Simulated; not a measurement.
# Zr (P6_3/mmc): ballistic conductance, part 2 of 2

Aim: how many channels does Zr (P6_3/mmc) offer at the Fermi level, and how does that depend on direction?

unnamed code; plane-wave DFT, PBE, PAW files; ballistic transport by layer matching (Landauer), zero bias.

So far, lead conductance per cell (G₀): step 3 (current along the normal of (001)) 0.790.

## 5. Figures of merit

This step: plane-wave DFT, PBE, PAW files; ballistic transport by layer matching (Landauer), zero bias; Drude sums at 300 K from the states by energy.

This step gave:

```
neutral level                                   : -0.02593 eV from the run's Fermi level
DOS at the Fermi level                          : 1.896 states/eV a cell
DOS at the Fermi level per atom                 : 0.9482 states/eV an atom
plasma energies                                 : 3.889, 3.889, 4.265 eV
r.m.s. Fermi speed                              : 389530 m/s
resistivity × relaxation time, principal values : 2.69e-21, 3.23e-21, 3.23e-21 Ω m s
resistivity × relaxation time                   : 3.03e-21 Ω m s
```

Conductivity over relaxation time, 300 K, Cartesian axes of the cell (S/(m s)):

```
309156999999999967232                  5262                     0
                 5262 309156999999999967232                  -325
                    0                  -325 371791000000000032768
```

Density of states, thermal kernel of 300 K against energy, zero at the neutral level; read off at these points:

```tsv
energy (eV)	density of states, thermal kernel of 300 K (states/eV a cell)
-1.50	2.07
-1.35	2.37
-1.20	2.60
-1.05	2.67
-0.95	2.99
-0.80	3.38
-0.65	3.58
-0.50	2.60
-0.35	1.17
-0.20	1.14
-0.05	1.64
0.00	1.90
0.05	2.25
0.20	4.21
0.35	3.45
0.50	3.26
0.65	3.24
0.80	3.53
0.95	3.87
1.05	3.65
1.20	4.13
1.30	4.18
1.35	3.89
1.50	2.90
```

The squared plasma energy by chemical potential, zero at the neutral level:

```tsv
chemical potential (eV)	xx = yy (eV²)	zz (eV²)
-1.50	15.2	15.1
-1.35	14.5	17.6
-1.20	15.0	23.2
-1.05	19.1	31.6
-0.95	21.3	37.5
-0.80	23.2	40.6
-0.65	22.3	35.6
-0.50	16.8	21.7
-0.35	13.1	11.0
-0.20	13.7	12.9
-0.05	14.4	16.8
0.00	15.1	18.2
0.05	16.4	19.8
0.20	23.5	24.5
0.35	30.9	29.5
0.50	33.4	32.8
0.65	31.9	32.5
0.80	31.0	31.2
0.95	30.5	28.3
1.05	29.9	25.8
1.20	29.3	24.2
1.35	25.0	29.4
1.50	19.3	30.9
```

The last column is rho x lambda for a spherical Fermi surface alone. Sharvin, by row:

```tsv
run	G per area (S/m²)	0.75 / (G per area) (Ω m²)
hkl001	6.76e14	1.11e-15
hkl100	4.96e14	1.51e-15
```

## 6. Transmission mesh of span 20 Å

This rung of the mesh ladder takes 8×8 points.

This step: plane-wave DFT, PBE, PAW files; ballistic transport by layer matching (Landauer), zero bias.

System of this step: Zr. The structure is hexagonal, space group P6_3/mmc (No. 194). The conventional cell has a = 3.232 Å, b = 3.232 Å, c = 5.147 Å, α = 90.00°, β = 90.00°, γ = 120.00°. Zr has 12 Zr at 3.18 to 3.23 Å nearest. built on the (0 0 1) plane.

Contents of input.yaml:

```yaml
crystal:
  lattice:
    - [3.232, 0.0, 0.0]
    - [-1.616, 2.798994105, 0.0]
    - [0.0, 0.0, 5.147]
  atoms:
    - { symbol: Zr, position: [0.6666666667, 0.3333333333, 0.25] }
    - { symbol: Zr, position: [0.3333333333, 0.6666666667, 0.75] }
hamiltonian:
  xc: pbe
scf:
  occupations: { method: methfessel_paxton, width: 0.05 }
kpoints:
  mp_grid: { grid: [14, 14, 8] }
output:
  transmission: { leads: [[0, 0]], kmesh: [8, 8], e_range: [-0.27, 0.27], de: 0.036 }
```

Started as:

```console
$ dft run input.yaml --threads 4 --pin off --max-ram 15360MiB --backend cpu --events-out ev --progress --plain --runs-dir out
```

Numbers of over 12 decimals in the logs are rounded to 6 here.

The program printed:

```text
[...]
Crystal: 2 atoms, lattice volume = 46.562 Å³
Basis set: ecut = 420 eV, 929 PW (Γ)
Bands: 16, of which v1, the nominal top of the filled ones, is band 12 counted from 1 (11 counted from 0)
Symmetry: 24 space group operations
[...]
k-points: 120 of 1568
[...]
SCF iter   1: F=—  HF=-8367.670022 eV  |F-HF|=—  |Δ(HF+E_count)|=         —  Δρ=3.33e-3  dr2=2.42e-3  ethr=1.77e-3  ⟨swp⟩=4.8  Hψ=8180  notcnv=0
[...]
SCF iter   5: F=-8367.669419 eV  HF=-8367.669419 eV  |F-HF|=1.54e-9  |Δ(HF+E_count)|=   2.05e-7  S|Δr|=    0.00e0  Δρ=1.38e-5  dr2=6.35e-8  ethr=4.17e-10  ⟨swp⟩=1.3  Hψ=5871  notcnv=0
SCF 1 converged in 5 iterations: F = -8367.669419 eV  dr2 = 6.35e-8
[...]
transmission: 9 of 90 steps passed
transmission: 18 of 90 steps passed
[...]
transmission: 90 of 90 steps passed
SCF converged after 5 iterations
[...]
Free energy (F): -8367.669419 eV
[...]
Internal energy: -8367.669159 eV  (E = F + TS)
E sigma→0 (E₀):  -8367.669354 eV
Entropy (-TS):   -0.000260 eV (-0.130 meV/atom)
Fermi energy:    14.036508 eV
[...]
--- Band table (eV; the first three rows and the last of 120) ---
  k-point 0: bands = [... 8 lower, 8.3580, 10.9778, 14.8680, 14.8680, 15.0166, 15.1780, 15.5614, 15.5614]
  k-point 1: bands = [... 8 lower, 8.4890, 10.9691, 14.7976, 14.7976, 14.9143, 14.9342, 15.4618, 15.4618]
  k-point 2: bands = [... 8 lower, 8.8642, 10.8892, 14.4250, 14.6432, 14.6962, 14.6962, 15.2266, 15.2266]
  k-point 119: bands = [... 8 lower, 12.3390, 12.3390, 12.9574, 12.9574, 13.9592, 13.9592, 16.0525, 16.0525]
--- Transmission ---
  basis      : 85 plane waves across, 9 finite elements along
  points     : 10, standing for a mesh of 8 x 8
[...]
crystal 0  : Zr2, at the sites [0, 0], period 5.1470 Å: whole cells are its period
[...]
filled         : 35.3 meV under the level at which it is neutral
    channels       : 5.937500e-1 a spin
[...]
slowest decay  : 0.0715 /Å at (0.1250, 0.1250)
```

Wall time 9.2 s (4 threads of Arm Neoverse V1, shared host); peak memory 0.37 GiB; 25 s of CPU time.

The run finished with changed settings (output.transmission.kmesh = [8, 8]); it serves as a test.

## 7. Transmission mesh of span 40 Å

This rung of the mesh ladder takes 16×16 points.

Edit input.yaml of step 6 so:

```diff
@@ -15,2 +15,6 @@
 output:
-  transmission: { leads: [[0, 0]], kmesh: [8, 8], e_range: [-0.27, 0.27], de: 0.036 }
+  transmission:
+    leads: [[0, 0]]
+    kmesh: [16, 16]
+    e_range: [-0.27, 0.27]
+    de: 0.036
```

The program printed:

```text
[...]
Crystal: 2 atoms, lattice volume = 46.562 Å³
Basis set: ecut = 420 eV, 929 PW (Γ)
Bands: 16, of which v1, the nominal top of the filled ones, is band 12 counted from 1 (11 counted from 0)
Symmetry: 24 space group operations
[...]
k-points: 120 of 1568
[...]
SCF iter   1: F=—  HF=-8367.670022 eV  |F-HF|=—  |Δ(HF+E_count)|=         —  Δρ=3.33e-3  dr2=2.42e-3  ethr=1.77e-3  ⟨swp⟩=4.8  Hψ=8180  notcnv=0
[...]
SCF iter   5: F=-8367.669419 eV  HF=-8367.669419 eV  |F-HF|=1.54e-9  |Δ(HF+E_count)|=   2.05e-7  S|Δr|=    0.00e0  Δρ=1.38e-5  dr2=6.35e-8  ethr=4.17e-10  ⟨swp⟩=1.3  Hψ=5871  notcnv=0
SCF 1 converged in 5 iterations: F = -8367.669419 eV  dr2 = 6.35e-8
[...]
transmission: 27 of 270 steps passed
transmission: 54 of 270 steps passed
[...]
transmission: 270 of 270 steps passed
SCF converged after 5 iterations
[...]
Free energy (F): -8367.669419 eV
[...]
Internal energy: -8367.669159 eV  (E = F + TS)
E sigma→0 (E₀):  -8367.669354 eV
Entropy (-TS):   -0.000260 eV (-0.130 meV/atom)
Fermi energy:    14.036508 eV
[...]
--- Band table (eV; the first three rows and the last of 120) ---
  k-point 0: bands = [... 8 lower, 8.3580, 10.9778, 14.8680, 14.8680, 15.0166, 15.1780, 15.5614, 15.5614]
  k-point 1: bands = [... 8 lower, 8.4890, 10.9691, 14.7976, 14.7976, 14.9143, 14.9342, 15.4618, 15.4618]
  k-point 2: bands = [... 8 lower, 8.8642, 10.8892, 14.4250, 14.6432, 14.6962, 14.6962, 15.2266, 15.2266]
  k-point 119: bands = [... 8 lower, 12.3390, 12.3390, 12.9574, 12.9574, 13.9592, 13.9592, 16.0525, 16.0525]
--- Transmission ---
  basis      : 85 plane waves across, 9 finite elements along
  points     : 30, standing for a mesh of 16 x 16
[...]
crystal 0  : Zr2, at the sites [0, 0], period 5.1470 Å: whole cells are its period
[...]
filled         : 20.2 meV over the level at which it is neutral
    channels       : 7.109375e-1 a spin
[...]
slowest decay  : 0.0221 /Å at (0.1875, 0.1250)
```

It took 24 s on 4 threads; peak memory 0.37 GiB.

The run finished with changed settings (output.transmission.kmesh = [16, 16]); it serves as a test.

## 8. Transmission mesh of span 130 Å: output.transmission.kmesh = [48, 48]

This rung of the mesh ladder takes 48×48 points.

Edit input.yaml of step 7 so:

```diff
@@ -17,3 +17,3 @@
     leads: [[0, 0]]
-    kmesh: [16, 16]
+    kmesh: [48, 48]
     e_range: [-0.27, 0.27]
```

The program printed:

```text
[...]
Crystal: 2 atoms, lattice volume = 46.562 Å³
Basis set: ecut = 420 eV, 929 PW (Γ)
Bands: 16, of which v1, the nominal top of the filled ones, is band 12 counted from 1 (11 counted from 0)
Symmetry: 24 space group operations
[...]
k-points: 120 of 1568
[...]
SCF iter   1: F=—  HF=-8367.670022 eV  |F-HF|=—  |Δ(HF+E_count)|=         —  Δρ=3.33e-3  dr2=2.42e-3  ethr=1.77e-3  ⟨swp⟩=4.8  Hψ=8180  notcnv=0
[...]
SCF iter   5: F=-8367.669419 eV  HF=-8367.669419 eV  |F-HF|=1.54e-9  |Δ(HF+E_count)|=   2.05e-7  S|Δr|=    0.00e0  Δρ=1.38e-5  dr2=6.35e-8  ethr=4.17e-10  ⟨swp⟩=1.3  Hψ=5871  notcnv=0
SCF 1 converged in 5 iterations: F = -8367.669419 eV  dr2 = 6.35e-8
[...]
transmission: 198 of 1953 steps passed
transmission: 396 of 1953 steps passed
[...]
transmission: 1953 of 1953 steps passed
SCF converged after 5 iterations
[...]
Free energy (F): -8367.669419 eV
[...]
Internal energy: -8367.669159 eV  (E = F + TS)
E sigma→0 (E₀):  -8367.669354 eV
Entropy (-TS):   -0.000260 eV (-0.130 meV/atom)
Fermi energy:    14.036508 eV
[...]
--- Band table (eV; the first three rows and the last of 120) ---
  k-point 0: bands = [... 8 lower, 8.3580, 10.9778, 14.8680, 14.8680, 15.0166, 15.1780, 15.5614, 15.5614]
  k-point 1: bands = [... 8 lower, 8.4890, 10.9691, 14.7976, 14.7976, 14.9143, 14.9342, 15.4618, 15.4618]
  k-point 2: bands = [... 8 lower, 8.8642, 10.8892, 14.4250, 14.6432, 14.6962, 14.6962, 15.2266, 15.2266]
  k-point 119: bands = [... 8 lower, 12.3390, 12.3390, 12.9574, 12.9574, 13.9592, 13.9592, 16.0525, 16.0525]
--- Transmission ---
  basis      : 85 plane waves across, 9 finite elements along
  points     : 217, standing for a mesh of 48 x 48
[...]
crystal 0  : Zr2, at the sites [0, 0], period 5.1470 Å: whole cells are its period
[...]
filled         : 14.6 meV over the level at which it is neutral
    channels       : 8.307292e-1 a spin
[...]
slowest decay  : 0.0144 /Å at (0.2917, 0.1667)
```

Elapsed: 2.8 min, on 4 threads; peak memory 0.38 GiB.

Numbers from this step:

```
free energy                                : -8367.6694 eV
energy at zero smearing                    : -8367.6694 eV
Fermi energy                               : 14.04 eV
cell area                                  : 9.046 Å²
ballistic conductance of the lead          : 6.79e14 S/m²
estimated errors of the lead's conductance : 0, 2.5, 3.9 % (band edges, k-mesh, distance from neutral)
lead conductance per cell                  : 0.7927 G₀
```

Per spin. The open channels, zone mean, lead by energy, zero at the Fermi level:

```tsv
energy (eV)	open channels, zone mean, lead
-0.270	0.444
-0.234	0.461
-0.198	0.495
-0.162	0.549
-0.126	0.581
-0.090	0.638
-0.054	0.671
-0.018	0.742
0.018	0.831
0.054	0.924
0.090	1.01
0.126	1.16
0.162	1.25
0.198	1.28
0.234	1.23
0.270	1.20
```

Open channels over k1 and k2. At -0.0180 eV from the Fermi level (the log's summary may quote the solved energy on the other side of it).

Ten even steps from '0' (0.00) to '9' (2.63), each cell a mean:
```
000001377720000000027777774200
000000016700000000047777777740
000000001630000000017777777774
400000000000000000007777777777
730000000000000000003777777777
775000000000000000003777777777
766650000001111000007766777777
200020000089888630000200122663
000000000097777785000000000000
000000000097777777710000000000
000000000078777777790000000000
000000000017777777777000000000
000000000000687777777000000000
011100000000038877787000000000
677766323610001466671000025224
777777777720000000000000003677
777777777700000000000000000047
777777777720000000000000000004
377777777740000000005200000000
047777777761000000004610000000
003777777771000000002762000000
000027777740000000007777620000
```
Columns: k1 (b1) from -0.5 to 0.479; rows upwards: k2 (b2) from -0.5 to 0.479.

K parallel (0, 0); listed up to 1.5 Å⁻¹. The Im kz of the slowest decaying states by energy, zero at the Fermi level:

```tsv
energy (eV)	decay 1 (Å⁻¹)	decay 2 (Å⁻¹)	decay 3 (Å⁻¹)
-0.270	0.171	0.543	1.32
-0.234	0.159	0.533	1.32
-0.198	0.145	0.523	1.32
-0.162	0.130	0.513	1.31
-0.126	0.112	0.503	1.31
-0.090	0.0900	0.492	1.31
-0.054	0.0594	0.481	1.30
-0.018	0.470	1.30	-
0.018	0.458	1.30	-
0.054	0.446	1.29	-
0.090	0.433	1.29	-
0.126	0.420	1.29	-
0.162	0.406	1.28	-
0.198	0.392	1.28	-
0.234	0.377	1.28	-
0.270	0.361	1.27	-
```

## 9. Conductance against the mesh

This step: plane-wave DFT, PBE, PAW files; ballistic transport by layer matching (Landauer), zero bias; conductance against the mesh across the current.

The ballistic conductance of the lead by span of the mesh:

```tsv
span of the mesh (Å)	ballistic conductance of the lead (S/m²)
20.0	5.3e14
40.0	6.4e14
80.0	6.8e14
130.0	6.8e14
```

## 10. Outcome

```json
{"Sharvin conductance along the normal of (001)": "6.8e14 S/m²", "Sharvin conductance along the normal of (100)": "5.0e14 S/m²", "DOS at the Fermi level per atom": "0.948 states/eV an atom", "r.m.s. Fermi speed": "3.9e5 m/s", "resistivity × relaxation time": "3.0e-21 Ω m s"}
```

Zr (P6_3/mmc) conducts ballistically at 0.50 to 0.68×10¹⁵ S/m², below copper's free-electron value, G0 k_F²/4π = 1.14×10¹⁵ S/m² for k_F = 1.36 Å⁻¹. The mean over these directions is 0.59×10¹⁵ S/m²; for a spherical Fermi surface 3/(4 G/A) would give ρλ = 13×10⁻¹⁶ Ω m², and narrow wires want a small ρλ. The best direction conducts 36 % more than the worst, well beyond the error estimate of up to 8.2 % for each. This Fermi surface has several sheets, so the spherical formula is a guide alone. With the measured resistivity, 43.3 µΩ cm at 300 K (CRC Handbook of Chemistry and Physics, 84th ed., 2003, Electrical Resistivity of Pure Metals), ρτ gives a relaxation time of 7.0 fs and a mean free path near 2.7 nm. A ballistic conductance counts channels; it says nothing of how often electrons scatter. Among the rungs at advised settings, the program's error estimate for the conductance, leads' steps apart, is near 8.2 %.

[Logs are printed without paths, hosts, clocks, repeated set-up lines and the standing remarks that a program may print on its own settings, such as how far it seeks lower states.]

[Hosts, paths, dates, database ids (printed as entryN), source tags and the programs' standing remarks are cut or masked in the printed files.]
